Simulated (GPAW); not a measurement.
**Magnetic state of EuSi3Rh from several starts**

Does EuSi3Rh prefer parallel or opposed moments, or none?

Calculated with GPAW 26.7.0; PBE with U = 6 eV on Eu f; plane waves with GPAW's PAW setups, scalar-relativistic.

Most raw output is cut from this account.

### Step 1. The starting structure

It takes space group I4mm (No. 107, tetragonal). The conventional cell has a = 4.211 Å, b = 4.211 Å, c = 9.885 Å, α = 90.00°, β = 90.00°, γ = 90.00°. Nearest to Eu lie 12 Si at 3.10 to 3.33 Å and 5 Rh at 3.34 to 3.44 Å. Nearest to Si lie 1 Rh at 2.38 Å and 4 Si at 2.58 Å and 4 Eu at 3.10 Å. Nearest to Si lie 2 Rh at 2.36 Å and 6 Si at 2.58 to 2.98 Å and 4 Eu at 3.17 to 3.33 Å. Rh has 5 Si at 2.36 to 2.38 Å and 5 Eu at 3.34 to 3.44 Å nearest. Farther neighbours are not listed.

The cell comes from a database of computed structures and need not be the stable phase.

### Step 2. Start 1: ferro +

Parallel moments need no larger cell; this start tests for a ferromagnetic state only. A Hubbard term is added for the open shell, at a value in common use.

File order1.py:

```python
import json
import numpy as np
from ase import Atoms
from ase.parallel import paropen, parprint
from gpaw import GPAW

atoms = Atoms(['Eu', 'Si', 'Si', 'Si', 'Rh'],
    cell=[[-2.10541279, 2.10541279, 4.94247854],
         [2.10541279, -2.10541279, 4.94247854],
         [2.10541279, 2.10541279, -4.94247854]],
    scaled_positions=[[0.00259522, 0.00259522, 0.0],
         [0.41406473, 0.41406473, 0.0],
         [0.26334815, 0.76334815, 0.5],
         [0.76334815, 0.26334815, 0.5],
         [0.65464475, 0.65464475, 0.0]],
    pbc=True,
    magmoms=[7.0, 0.0, 0.0, 0.0, 0.0])
atoms.calc = GPAW(mode={'name': 'pw', 'ecut': 700},
    xc='PBE',
    kpts={'size': (10, 10, 10), 'gamma': True},
    occupations={'name': 'fermi-dirac', 'width': 0.05},
    convergence={'density': 1e-05, 'energy': 1e-05},
    maxiter=200,
    setups={'Eu': ':f,6.0'},
    symmetry={'tolerance': 1e-4},
    txt='order1.txt')
e = atoms.get_potential_energy(force_consistent=True)
res = {'free_energy': e, 'energy_sigma0': atoms.get_potential_energy(), 'fermi_energy': atoms.calc.get_fermi_level()}
res['moments'] = atoms.get_magnetic_moments().tolist()
res['total'] = atoms.get_magnetic_moment()
parprint('site moments (muB):', np.round(res['moments'], 3))
parprint(f"total moment: {res['total']:.3f} muB")
parprint(f'free energy: {e:.6f} eV')
atoms.calc.write('order1.gpw')
with paropen('results.json', 'w') as f:
    json.dump(res, f)
```

Command:

```
$ OMP_NUM_THREADS=1 mpirun -n 4 gpaw python order1.py > order1.log
```

Run time: 4.4 min. Hardware: 4 MPI ranks of Arm Neoverse V1, shared host; peak memory 1.7 GiB.

Spin moment in the augmentation sphere by atom:

```
atom  spin moment in the augmentation sphere (μB)
 Eu1                                         6.71
 Si2                                        -0.01
 Si3                                        -0.02
 Si4                                        -0.02
 Rh5                                        -0.03
```

Read from the output:

```
magnetization : 6.917 μB
final state   : ferromagnetic
```

After 14 cycles the largest moment stands at 6.71 μB.

### Step 3. Start 2: antiferro q=(0,0,1/2) +-

Another pattern of signs weighs the neighbour shells otherwise.

This order needs a doubled cell of 10 atoms. Its mesh is chosen so that both cells sample the same points.

File order2.py:

```python
import json
import numpy as np
from ase import Atoms
from ase.parallel import paropen, parprint
from gpaw import GPAW

atoms = Atoms(['Eu', 'Eu', 'Si', 'Si', 'Si', 'Si', 'Si', 'Si', 'Rh', 'Rh'],
    cell=[[-2.10541279, 2.10541279, 4.94247854],
         [2.10541279, -2.10541279, 4.94247854],
         [4.21082558, 4.21082558, -9.88495708]],
    scaled_positions=[[0.00259522, 0.00259522, 0.0],
         [0.00259522, 0.00259522, 0.5],
         [0.41406473, 0.41406473, 0.0],
         [0.41406473, 0.41406473, 0.5],
         [0.26334815, 0.76334815, 0.25],
         [0.26334815, 0.76334815, 0.75],
         [0.76334815, 0.26334815, 0.25],
         [0.76334815, 0.26334815, 0.75],
         [0.65464475, 0.65464475, 0.0],
         [0.65464475, 0.65464475, 0.5]],
    pbc=True,
    magmoms=[7.0, -7.0, 0.0, 0.0, 0.0, 0.0, 0.0, 0.0, 0.0, 0.0])
atoms.calc = GPAW(mode={'name': 'pw', 'ecut': 700},
    xc='PBE',
    kpts={'size': (10, 10, 5), 'gamma': True},
    occupations={'name': 'fermi-dirac', 'width': 0.05},
    convergence={'density': 1e-05, 'energy': 1e-05},
    maxiter=200,
    setups={'Eu': ':f,6.0'},
    symmetry={'tolerance': 1e-4},
    txt='order2.txt')
e = atoms.get_potential_energy(force_consistent=True)
res = {'free_energy': e, 'energy_sigma0': atoms.get_potential_energy(), 'fermi_energy': atoms.calc.get_fermi_level()}
res['moments'] = atoms.get_magnetic_moments().tolist()
res['total'] = atoms.get_magnetic_moment()
parprint('site moments (muB):', np.round(res['moments'], 3))
parprint(f"total moment: {res['total']:.3f} muB")
parprint(f'free energy: {e:.6f} eV')
atoms.calc.write('order2.gpw')
with paropen('results.json', 'w') as f:
    json.dump(res, f)
```

Command:

```
$ OMP_NUM_THREADS=1 mpirun -n 4 gpaw python order2.py > order2.log
```

Run time: 25 min. Hardware: 4 MPI ranks; peak memory 4 GiB.

Spin moment in the augmentation sphere by atom:

```
atom  spin moment in the augmentation sphere (μB)
 Eu1                                         6.72
 Eu2                                        -6.72
 Si3                                         0.00
 Si4                                         0.00
 Si5                                         0.00
 Si6                                         0.00
 Si7                                         0.00
 Si8                                         0.00
 Rh9                                        -0.01
Rh10                                         0.01
```

Numbers from this step:

```yaml
magnetization: 0 μB
final_state: antiferromagnetic
```

It lies 1.40 meV a seeded atom under the first start, and its largest moment is 6.72 μB against 6.71 μB.

### Step 4. Order 3, typed as no spin polarisation

A run without seeds gives the energy of the state without moments.

File nospin.py:

```python
import json
import numpy as np
from ase import Atoms
from ase.parallel import paropen, parprint
from gpaw import GPAW

atoms = Atoms(['Eu', 'Si', 'Si', 'Si', 'Rh'],
    cell=[[-2.10541279, 2.10541279, 4.94247854],
         [2.10541279, -2.10541279, 4.94247854],
         [2.10541279, 2.10541279, -4.94247854]],
    scaled_positions=[[0.00259522, 0.00259522, 0.0],
         [0.41406473, 0.41406473, 0.0],
         [0.26334815, 0.76334815, 0.5],
         [0.76334815, 0.26334815, 0.5],
         [0.65464475, 0.65464475, 0.0]],
    pbc=True)
atoms.calc = GPAW(mode={'name': 'pw', 'ecut': 700},
    xc='PBE',
    kpts={'size': (10, 10, 10), 'gamma': True},
    occupations={'name': 'fermi-dirac', 'width': 0.05},
    convergence={'density': 1e-05, 'energy': 1e-05},
    maxiter=200,
    setups={'Eu': ':f,6.0'},
    symmetry={'tolerance': 1e-4},
    txt='nospin.txt')
e = atoms.get_potential_energy(force_consistent=True)
res = {'free_energy': e, 'energy_sigma0': atoms.get_potential_energy(), 'fermi_energy': atoms.calc.get_fermi_level()}
parprint(f'free energy: {e:.6f} eV')
atoms.calc.write('nospin.gpw')
with paropen('results.json', 'w') as f:
    json.dump(res, f)
```

Command:

```
$ OMP_NUM_THREADS=1 mpirun -n 4 gpaw python nospin.py > nospin.log
```

Run time: 3.2 min. Hardware: 4 MPI ranks; peak memory 1.3 GiB; 13 min of CPU time.

This step gave:

* final state: non-magnetic (no spin polarisation)

It lies 9942 meV a seeded atom over the first start.

### Step 5. The states side by side

These are free energies at a smearing of 0.05 eV, so its entropy term is in the differences. They are divided by the number of seeded atoms, so that cells of unlike size compare. Wavevectors q in the names are fractions of the reciprocal vectors of the first run's cell.

Orders:

| start | final state | typed order kept | energy over the lowest (meV a seeded atom) | largest site moment (μB) | net moment (μB a primitive cell) | mesh matched | CPU time (s) |
| --- | --- | --- | --- | --- | --- | --- | --- |
| ferro + | ferromagnetic | yes | 1.4 | 6.711 | 6.917 | yes | 1062 |
| antiferro q=(0,0,1/2) +- | antiferromagnetic | yes | 0 | 6.716 | 0 | yes | 5882 |
| no spin polarisation | non-magnetic | - | 9944 | 0 | 0 | yes | 777.1 |

### Step 6. Results

```
lowest state found                      : antiferromagnetic (typed antiferro q=(0,0,1/2) +-)
largest site moment                     : 6.72 μB
next state                              : ferromagnetic, 1.40 meV a seeded atom higher
run without spin seeds, over the lowest : 9944 meV a seeded atom
```

**Reading.** The lowest state found is antiferromagnetic, reached from the start antiferro q=(0,0,1/2) +-, with moments up to 6.72 μB. The two lowest states lie so close that the mesh, the functional or spin–orbit coupling could swap them. Under a U a spinless open shell is left with part-filled orbitals, which the U penalises, so its energy is no clean measure of what the moments gain. This is the lowest of 3 finished starts, no proof of the ground state. The f shell is half filled, so the spin-only picture is fair.

[Logs and program files are shortened in this print: banners, set-up blocks, solver, clock and traceback lines can be left out without a mark of their own.]

[Logs are printed without paths, hosts, clocks, repeated set-up lines and the standing remarks that a program may print on its own settings, such as how far it seeks lower states.]

[Hosts, paths, dates, database ids (printed as entryN), source tags and the programs' standing remarks are cut or masked in the printed files.]

[Where a cell is said to come from a database of computed structures, the database is the Materials Project.]
